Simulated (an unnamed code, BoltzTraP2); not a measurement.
# Band extrema and thermoelectric coefficients of SrO

Aim: where do the bands of SrO have their extrema, how heavy are electrons and holes, and what Seebeck coefficient follows?

Main program and level: unnamed code; DFT LDA, scalar-relativistic, plane waves, PAW.

## (1) The starting structure

The structure is hexagonal, space group P6_3mc (No. 186). The conventional cell has a = 4.275 Å, b = 4.275 Å, c = 5.156 Å, α = 90.00°, β = 90.00°, γ = 120.00°. Sr has 5 O at 2.47 to 2.58 Å nearest. Nearest to O lie 5 Sr at 2.47 to 2.58 Å. Farther neighbours and most contacts between anions are not listed.

## (2) A first look on a coarse mesh

A cheap first run: it tells metal from semiconductor and sets the mesh and the occupations of what follows.

The input, input.yaml:

```yaml
crystal:
  lattice:
    - [4.275466, 0.0, 0.0]
    - [-2.137733, 3.702662, 0.0]
    - [0.0, 0.0, 5.155595]
  atoms:
    - { symbol: Sr, position: [0.333333, 0.666667, 0.938128] }
    - { symbol: Sr, position: [0.666667, 0.333333, 0.438128] }
    - { symbol: O, position: [0.333333, 0.666667, 0.436872] }
    - { symbol: O, position: [0.666667, 0.333333, 0.936872] }
kpoints:
  mp_grid: { grid: [6, 6, 4] }
hamiltonian:
  xc: lda
scf:
  occupations: { method: gaussian, width: 0.1 }
output:
  forces: true
  stress: true
  eigenvalues: true
```

Started as:

```console
$ dft run input.yaml --threads 2 --pin off --max-ram 5120MiB --backend cpu --events-out ev --progress --plain --runs-dir out
```

Numbers of over 12 decimals in the logs are rounded to 6 here.

Output:

```text
Warning: the atoms were moved onto the symmetric positions of the space group found under crystal.symmetry.tolerance 1.0e-5 (fractional; no operation is sought that the atoms, as they stand in a round, miss by more than twice it, and no atom is moved by as much as it), and the run uses the moved positions. Before a round's move an operation carried an atom to 4.28e-6 Å from where it should land, the largest such dist [...]
Engine: dft, x86_64-unknown-linux-gnu
Pseudopotentials: kind: paw
Pseudopotential: Sr, paw, valence charge 10, recommended cutoff 420 eV (normal), Sr.paw
Pseudopotential: O, paw, valence charge 6, recommended cutoff 420 eV (normal), O.paw
Functional definition: SPW92
  exchange = slater_x
  correlation = pw_c
Crystal: 4 atoms, lattice volume = 81.616 Å³
Basis set: ecut = 420 eV, 1607 PW (Γ)
Bands: 20, of which v1, the nominal top of the filled ones, is band 16 counted from 1 (15 counted from 0)
Symmetry: 12 space group operations
Space group: P63mc (ITA 186), of the structure as read, at distance tolerance 4.3e-5 Å
k-points: 21 of 144 (time reversal used)
Non-local potential: Sr, projectors of the file, l = 0: 3, l = 1: 2, l = 2: 2
Non-local potential: O, projectors of the file, l = 0: 2, l = 1: 2, l = 2: 1
PAW form: soft (Blöchl's): semilocal exchange-correlation on the pseudo side does not see the compensation charge
PAW frozen core: Sr, regenerated for the run's functional, and the local potential with it (the file was generated under x = pbe(κ = 0.804, μ = 0.219515), c = pbe(β = 0.066725))
PAW frozen core: O, regenerated for the run's functional, and the local potential with it (the file was generated under x = pbe(κ = 0.804, μ = 0.219515), c = pbe(β = 0.066725))
PAW one-centre angular grid: Sr, 110 points (default); XC on 64 Gauss nodes
PAW one-centre angular grid: O, 110 points (default); XC on 64 Gauss nodes
Initial density: superposition of atomic densities (neutral atoms: chi_scale 0, normalization atom), corrected by the library's trained network
Initial wavefunctions: pseudopotential atomic-orbital guess
Functional: x = slater, c = lda
SCF iter   1: F=—  HF=-8005.247536 eV  |F-HF|=—  |Δ(HF+E_count)|=         —  Δρ=1.41e-2  dr2=1.66e-1  ethr=1.77e-3  ⟨swp⟩=8.9  Hψ=2668  notcnv=0
preconditioner: auto → Resta (q_TF=auto, 2.334 Å⁻¹)  ε∞=3.4  [insulator: Δε(μ)=2.210 eV  Ē_g=14.113 eV  σ=0.100 eV  W_gap=1.00  n_scr=20 (ndim 8)  ℏωp=21.7 eV  f_vac=0.112  D(μ)=0.00/eV (n_scr^D=0)  ε∞_Penn≈3.4]
SCF iter   2: F=—  HF=-8005.218230 eV  |F-HF|=—  |Δ(HF+E_count)|=   2.93e-2  Δρ=7.83e-3  dr2=3.11e-2  ethr=5.18e-4  ⟨swp⟩=2.0  Hψ=810  notcnv=0
SCF iter   3: F=—  HF=-8005.211200 eV  |F-HF|=—  |Δ(HF+E_count)|=   7.03e-3  Δρ=1.83e-3  dr2=1.41e-3  ethr=9.73e-5  ⟨swp⟩=2.0  Hψ=570  notcnv=0
SCF iter   4: F=—  HF=-8005.210802 eV  |F-HF|=—  |Δ(HF+E_count)|=   3.98e-4  Δρ=2.27e-4  dr2=3.09e-5  ethr=4.40e-6  ⟨swp⟩=2.0  Hψ=654  notcnv=0
SCF iter   5: F=—  HF=-8005.210801 eV  |F-HF|=—  |Δ(HF+E_count)|=   8.59e-7  Δρ=4.67e-5  dr2=2.12e-6  ethr=9.67e-8  ⟨swp⟩=2.2  Hψ=761  notcnv=0
SCF iter   6: F=-8005.210802 eV  HF=-8005.210802 eV  |F-HF|=3.78e-8  |Δ(HF+E_count)|=   5.29e-7  Δρ=8.00e-6  dr2=7.00e-8  ethr=3.13e-10  ⟨swp⟩=5.4  Hψ=2380  notcnv=0
SCF 1 converged in 6 iterations: F = -8005.210802 eV  dr2 = 7.00e-8
  greatest PAW one-centre occupation: 0.987 electrons in one spin orbital (limit 2), on the Sr atom at site 1 (counted from 0), in its partial waves of l = 0
SCF converged after 6 iterations
Free energy (F): -8005.210802 eV
Harris-Foulkes:  -8005.210802 eV  (|F-HF|=3.78e-8)
Internal energy: -8005.210802 eV  (E = F + TS)
E sigma→0 (E₀):  -8005.210802 eV
Fermi energy:    6.789623 eV
--- Per-component energies (eV) ---
  E_band       = -188.603500
  E_kinetic    = 841.283441
  E_local      = -2104.125441  (includes V_loc(G=0)·N_el)
  E_nonlocal   = 512.077202
  E_hartree    = 617.378280
  E_xc         = -490.639150
  E_vxc        = -513.313970  (∫ρ·V_xc dr)
  E_paw        = -5487.556550  (= ΣΔE_a)
  E_vpaw       = -159.287632  (= ΣTr[D̂ρ^β])
  E_aug_tail   = 0.004887  (compensation charges beyond the density's cutoff)
  E_ewald      = -1894.415585
  E_core_change = 0.782114  (= ΣΔE_core)
  E_smearing   = -0.000000  (= −TS)
  E_closure    = 0.000000  (closes the sum)
  Σ components = -8005.210802   (vs F -8005.210802, Δ=0.00e0)
--- Forces (eV/Å), atoms counted from 1 ---
  atom   1  Sr    -0.00000000    -0.00000000    -0.01041275
  atom   2  Sr     0.00000000     0.00000000    -0.01041275
  atom   3  O      0.00000000    -0.00000000     0.01043002
  atom   4  O     -0.00000000     0.00000000     0.01043002
  max |Σ_I F_I| component: 3.45e-5 eV/Å
--- Stress (GPa, compression-positive) ---
       -4.320400      -0.000000      -0.000000
        0.000000      -4.320400       0.000000
       -0.000000       0.000000      -4.860476
  P = ⅓ Tr σ = -4.5004 GPa (-45.004 kbar)
--- Band table (eV; the first three rows and the last of 21) ---
  k-point 0: bands = [... 12 lower, 4.6917, 4.6917, 5.2477, 5.5614, 8.0178, 11.6064, 11.6064, 12.5964]
  k-point 1: bands = [... 12 lower, 4.6081, 4.6081, 4.7815, 4.8331, 8.5991, 11.2823, 12.2107, 12.2107]
  k-point 2: bands = [... 12 lower, 4.4843, 4.4843, 4.4843, 4.4843, 9.7343, 9.7343, 13.3617, 13.3617]
  k-point 20: bands = [... 12 lower, 4.7241, 4.7241, 5.1741, 5.1741, 9.8005, 9.8005, 13.0771, 13.0771]
```

Run time: 0.87 s. Hardware: 2 threads of Intel Xeon 6975P-C (Granite Rapids), shared host; peak memory 0.39 GiB.

A gap read on the k-mesh alone can miss the band edges.

This step gave:

```
free energy                         : -8005.2108 eV
pressure                            : -4.500 GPa
energy per atom                     : -2001.3027 eV
volume per atom                     : 20.40 Å³
VBM k                               : 0, 0, 0
CBM k                               : 0, 0, 0
gap on the ground-state mesh        : 2.456 eV
direct gap on the ground-state mesh : 2.456 eV
```

The cell starts stretched (-4.5 GPa), and the mesh shows a gap of 2.46 eV.

## (3) Relaxation

Band edges move by tens of meV for each per cent of volume, so cell and ions are relaxed before anything is read from the bands.

input.yaml, the sections that differ from step 2:

```yaml
kpoints:
  mp_grid: { grid: [9, 9, 6] }
scf:
  occupations: { method: gaussian, width: 0.02 }
relax:
  adjacent_minimum: "off"
  f_tol: 0.005
  max_steps: 80
  cell: { stress_tol: 0.05 }
# crystal, hamiltonian, output: as in step 2
```

Output:

```text
[...]
Crystal: 4 atoms, lattice volume = 81.616 Å³
Basis set: ecut = 420 eV, 1607 PW (Γ)
Bands: 20, of which v1, the nominal top of the filled ones, is band 16 counted from 1 (15 counted from 0)
Symmetry: 12 space group operations
[...]
k-points: 48 of 486 (time reversal used)
[...]
SCF iter   1: F=—  HF=-8005.247498 eV  |F-HF|=—  |Δ(HF+E_count)|=         —  Δρ=1.41e-2  dr2=1.65e-1  ethr=1.77e-3  ⟨swp⟩=9.1  Hψ=6232  notcnv=0
[...]
SCF iter   6: F=-8005.211395 eV  HF=-8005.211395 eV  |F-HF|=3.18e-8  |Δ(HF+E_count)|=   4.43e-7  Δρ=8.46e-6  dr2=8.40e-8  ethr=3.13e-10  ⟨swp⟩=5.1  Hψ=5293  notcnv=0
SCF 1 converged in 6 iterations: F = -8005.211395 eV  dr2 = 8.40e-8
[...]
relax step   1: F+E_penalty+E_count = -8005.21139531 eV  Δ(F+E_penalty+E_count) = +0.000e0 eV  max|allowed force component| = 1.043e-2 eV/Å  Δτ_max = 0.0000 Å  P = -4.503 GPa  Ω = 81.616 Å³  (6 SCF iters, dr2 threshold 1.00e-7 eV, accepted)
Crystal: 4 atoms, lattice volume = 72.842 Å³
Basis set: ecut = 420 eV, 1397 PW (Γ)
[...]
iter 1 solved again at ethr=1.17e-4 eV; its pass at ethr=3.10e-3 eV (dr2=3.76e-2 eV) is discarded
[...]
SCF iter   6: F=-8005.236676 eV  HF=-8005.236676 eV  |F-HF|=8.37e-8  |Δ(HF+E_count)|=   9.59e-7  Δρ=1.50e-5  dr2=1.52e-7  ethr=1.25e-9  ⟨swp⟩=7.3  Hψ=5242  notcnv=0
SCF 2 converged in 6 iterations: F = -8005.236676 eV  dr2 = 1.52e-7
[...]
relax step   2: F+E_penalty+E_count = -8005.23667592 eV  Δ(F+E_penalty+E_count) = -2.528e-2 eV  max|allowed force component| = 4.845e-3 eV/Å  Δτ_max = 0.0026 Å  P = +5.345 GPa  Ω = 72.842 Å³  energy of the carried Pulay correction = +2.414e-2 eV  (6 SCF iters, dr2 threshold 4.00e-7 eV, accepted)
Crystal: 4 atoms, lattice volume = 77.353 Å³
Basis set: ecut = 420 eV, 1475 PW (Γ)
[...]
SCF iter   6: F=-8005.291332 eV  HF=-8005.291332 eV  |F-HF|=9.04e-8  |Δ(HF+E_count)|=   4.86e-7  Δρ=1.34e-5  dr2=1.06e-7  ethr=1.25e-9  ⟨swp⟩=7.1  Hψ=5145  notcnv=0
SCF 3 converged in 6 iterations: F = -8005.291332 eV  dr2 = 1.06e-7
relax step   3: F+E_penalty+E_count = -8005.29133226 eV  Δ(F+E_penalty+E_count) = -5.466e-2 eV  max|allowed force component| = 7.508e-3 eV/Å  Δτ_max = 0.0009 Å  P = -0.451 GPa  Ω = 77.353 Å³  energy of the carried Pulay correction = +1.140e-2 eV  (6 SCF iters, dr2 threshold 4.00e-7 eV, accepted)
[...]
relax step   4: F+E_penalty+E_count = -8005.29309058 eV  Δ(F+E_penalty+E_count) = -1.758e-3 eV  max|allowed force component| = 9.411e-4 eV/Å  Δτ_max = 0.0014 Å  P = -0.002 GPa  Ω = 76.940 Å³  energy of the carried Pulay correction = +1.253e-2 eV  (4 SCF iters, dr2 threshold 4.00e-7 eV, accepted)
[...]
relax step   5: F+E_penalty+E_count = -8005.28365658 eV  Δ(F+E_penalty+E_count) = +9.434e-3 eV  max|allowed force component| = 9.914e-4 eV/Å  Δτ_max = 0.0000 Å  P = -0.212 GPa  Ω = 76.940 Å³  stress off target by 2.13e-1 GPa  SCF on the basis re-selected at this cell (its energy is not comparable with the rows above)  (7 SCF iters)
[...]
relax step   6: F+E_penalty+E_count = -8005.28428892 eV  Δ(F+E_penalty+E_count) = -6.323e-4 eV  max|allowed force component| = 2.356e-4 eV/Å  Δτ_max = 0.0003 Å  P = -0.005 GPa  Ω = 76.753 Å³  energy of the carried Pulay correction = +5.053e-4 eV  (4 SCF iters, dr2 threshold 1.13e-7 eV, accepted)
[...]
SCF iter   1: F=—  HF=-8005.283812 eV  |F-HF|=—  |Δ(HF+E_count)|=         —  Δρ=2.47e-5  dr2=1.34e-7  ethr=8.33e-7  ⟨swp⟩=3.3  Hψ=9044  notcnv=0
eigensolver tolerance schedule: the retry pair's looser diagonalisation over-reported the residual by 1990.36 of it (diagonalisation noise at 1.15 of the residual, at the tolerance the schedule requests for it); recorded, not acted on — ethr = c·dr2/N_el stays at c = 1.0e-1
[...]
SCF iter   2: F=—  HF=-8005.283812 eV  |F-HF|=—  |Δ(HF+E_count)|=   3.16e-7  Δρ=1.13e-5  dr2=7.22e-8  ethr=4.18e-10  ⟨swp⟩=3.5  Hψ=2357  notcnv=0
[...]
SCF iter   6: F=-8005.283812 eV  HF=-8005.283812 eV  |F-HF|=9.09e-13  |Δ(HF+E_count)|=  2.55e-11  Δρ=7.27e-8  dr2=2.87e-12  ethr=1.00e-12  ⟨swp⟩=5.0  Hψ=3709  notcnv=0
SCF 7 converged in 6 iterations: F = -8005.283812 eV  dr2 = 2.87e-12
relax step   7: F+E_penalty+E_count = -8005.28381201 eV  Δ(F+E_penalty+E_count) = +4.769e-4 eV  max|allowed force component| = 2.206e-4 eV/Å  Δτ_max = 0.0000 Å  P = -0.011 GPa  Ω = 76.753 Å³  stress off target by 1.18e-2 GPa  SCF on the basis re-selected at this cell (its energy is not comparable with the rows above)  (6 SCF iters)
[...]
SCF converged after 6 iterations
Free energy (F): -8005.283812 eV
[...]
Internal energy: -8005.283812 eV  (E = F + TS)
E sigma→0 (E₀):  -8005.283812 eV
Fermi energy:    7.459194 eV
[...]
--- Forces (eV/Å), atoms counted from 1 ---
  atom   1  Sr    -0.00000000    -0.00000000     0.00021908
  atom   2  Sr     0.00000000     0.00000000     0.00021908
  atom   3  O     -0.00000000    -0.00000000    -0.00022218
  atom   4  O      0.00000000     0.00000000    -0.00022218
  max |Σ_I F_I| component: 6.20e-6 eV/Å
--- Stress (GPa, compression-positive) ---
       -0.011841       0.000000      -0.000000
        0.000000      -0.011841       0.000000
       -0.000000       0.000000      -0.010065
  P = ⅓ Tr σ = -0.0112 GPa (-0.112 kbar)
--- Band table (eV; the first three rows and the last of 48) ---
  k-point 0: bands = [... 12 lower, 5.2253, 5.2253, 5.9462, 6.1408, 8.7776, 12.3192, 12.3192, 13.5213]
  k-point 1: bands = [... 12 lower, 5.1759, 5.1759, 5.6734, 5.7143, 9.0695, 12.6255, 12.6255, 12.7190]
  k-point 2: bands = [... 12 lower, 5.0485, 5.0645, 5.0645, 5.1270, 9.6890, 11.5419, 13.4066, 13.4066]
  k-point 47: bands = [... 12 lower, 5.2128, 5.2128, 5.8008, 5.8008, 10.4487, 10.4487, 13.8860, 13.8860]
--- Relaxed structure (5 steps of the walk, 5 accepted, 2 SCFs on fresh bases) ---
  F+E_penalty+E_count = -8005.28381201 eV   max|allowed force component| = 2.206e-4 eV/Å   (the final SCF, on the basis selected at the relaxed cell)
  cell:  # Å, volume = 76.7534 Å³
    - [4.189391, 0, -9.653143203193772e-18]
    - [-2.094695, 3.628119, 4.826571601596883e-18]
    - [-1.1640297915724514e-17, 0, 5.049697]
  atoms:
    - { symbol: Sr, position: [0.333333, 0.666667, 0.937491] }
    - { symbol: Sr, position: [0.666667, 0.333333, 0.437491] }
    - { symbol: O, position: [0.333333, 0.666667, 0.437509] }
    - { symbol: O, position: [0.666667, 0.333333, 0.937509] }
```

Wall time 14 s (2 threads); peak memory 0.45 GiB.

Step by step:

```
step  energy less that of the first step (eV)  largest force component (eV/Å)  pressure (GPa)  volume (Å³)
   1                                   0.0000                          0.0104           -4.50        81.62
   2                                  -0.0253                          0.0048            5.35        72.84
   3                                  -0.0799                          0.0075           -0.45        77.35
   4                                  -0.0817                          0.0009            0.00        76.94
  5*                                  -0.0723                          0.0010           -0.21        76.94
   6                                  -0.0729                          0.0002            0.00        76.75
  7*                                  -0.0724                          0.0002           -0.01        76.75
```

Relaxation steps marked * repeat the geometry before them on a plane-wave basis chosen anew for their cell, so energy and pressure can jump there.

Forces are held to the 12 operations that the run works with; a distortion that breaks them can't arise in this run.

```
     cell as run  before  after  change
           a (Å)   4.275  4.189  -2.0 %
           b (Å)   4.275  4.189  -2.0 %
           c (Å)   5.156  5.050  -2.1 %
volume (Å³/atom)   20.40  19.19  -6.0 %
```

The relaxed structure:

```cif
data_structure
_symmetry_space_group_name_H-M 'P 1'
_symmetry_Int_Tables_number 1
_cell_length_a 4.1894
_cell_length_b 4.1894
_cell_length_c 5.0497
_cell_angle_alpha 90.000
_cell_angle_beta 90.000
_cell_angle_gamma 120.000
_cell_volume 76.75
loop_
_atom_site_label
_atom_site_type_symbol
_atom_site_fract_x
_atom_site_fract_y
_atom_site_fract_z
_atom_site_occupancy
Sr1 Sr 0.33333 0.66667 0.93749 1
Sr2 Sr 0.66667 0.33333 0.43749 1
O3 O 0.33333 0.66667 0.43751 1
O4 O 0.66667 0.33333 0.93751 1
```

Numbers from this step:

* free energy: -8005.2838 eV
* pressure: -0.01125 GPa
* energy per atom: -2001.3210 eV
* volume per atom: 19.19 Å³
* gap on the ground-state mesh: 2.637 eV
* direct gap on the ground-state mesh: 2.637 eV

The relaxation ends with a largest force component of 2.2e-4 eV/Å and a pressure of -0.01 GPa.

## (4) Tight relaxation

The runs that follow take small differences, which need a base closer to rest than an ordinary relaxation gives.

The input, input.yaml:

```yaml
crystal:
  lattice:
    - [4.1893905097, 0.0, 0.0]
    - [-2.0946952549, 3.6281186078, 0.0]
    - [0.0, 0.0, 5.0496965389]
  atoms:
    - { symbol: Sr, position: [0.3333333333, 0.6666666667, 0.9374911962] }
    - { symbol: Sr, position: [0.6666666667, 0.3333333333, 0.4374911962] }
    - { symbol: O, position: [0.3333333333, 0.6666666667, 0.4375088038] }
    - { symbol: O, position: [0.6666666667, 0.3333333333, 0.9375088038] }
kpoints:
  mp_grid: { grid: [9, 9, 6] }
hamiltonian:
  xc: lda
scf:
  occupations: { method: fixed }
output:
  forces: true
  stress: true
  eigenvalues: true
relax:
  adjacent_minimum: "off"
  f_tol: 0.001
  max_steps: 60
  cell: { stress_tol: 0.01 }
```

Output:

```text
[...]
Crystal: 4 atoms, lattice volume = 76.753 Å³
Basis set: ecut = 420 eV, 1475 PW (Γ)
Bands: 20, of which v1, the nominal top of the filled ones, is band 16 counted from 1 (15 counted from 0)
Symmetry: 24 space group operations
[...]
k-points: 48 of 486
[...]
--- Relaxed structure (3 steps of the walk, 3 accepted, 1 SCFs on fresh bases) ---
[...]
cell:  # Å, volume = 76.7434 Å³
    - [4.189188, 2.8866151038653475e-11, 0]
    - [-2.094594, 3.627943, 0]
    - [0, 0, 5.049527]
  atoms:
    - { symbol: Sr, position: [0.333333, 0.666667, 0.937500] }
    - { symbol: Sr, position: [0.666667, 0.333333, 0.437500] }
    - { symbol: O, position: [0.333333, 0.666667, 0.437500] }
    - { symbol: O, position: [0.666667, 0.333333, 0.937500] }
[key lines of the parts left out:]
SCF converged after 6 iterations
Free energy (F): -8005.283765 eV
Fermi energy:    6.142043 eV
P = ⅓ Tr σ = -0.0006 GPa (-0.006 kbar)
```

Elapsed: 4.4 s, on 2 threads; peak memory 0.42 GiB.

Little changed from the start: no atom moved by 0.005 Å and no cell edge by 0.1 %.

Numbers from this step:

```
pressure        : -6.46e-4 GPa
energy per atom : -2001.3209 eV
```

(Continued in part 2 of 4.)

[Launcher and loader lines and one remark on files are left out of these logs.]

[Logs are printed without paths, hosts, clocks, repeated set-up lines and the standing remarks that a program may print on its own settings, such as how far it seeks lower states.]

[Hosts, paths, dates, database ids (printed as entryN), source tags and the programs' standing remarks are cut or masked in the printed files.]
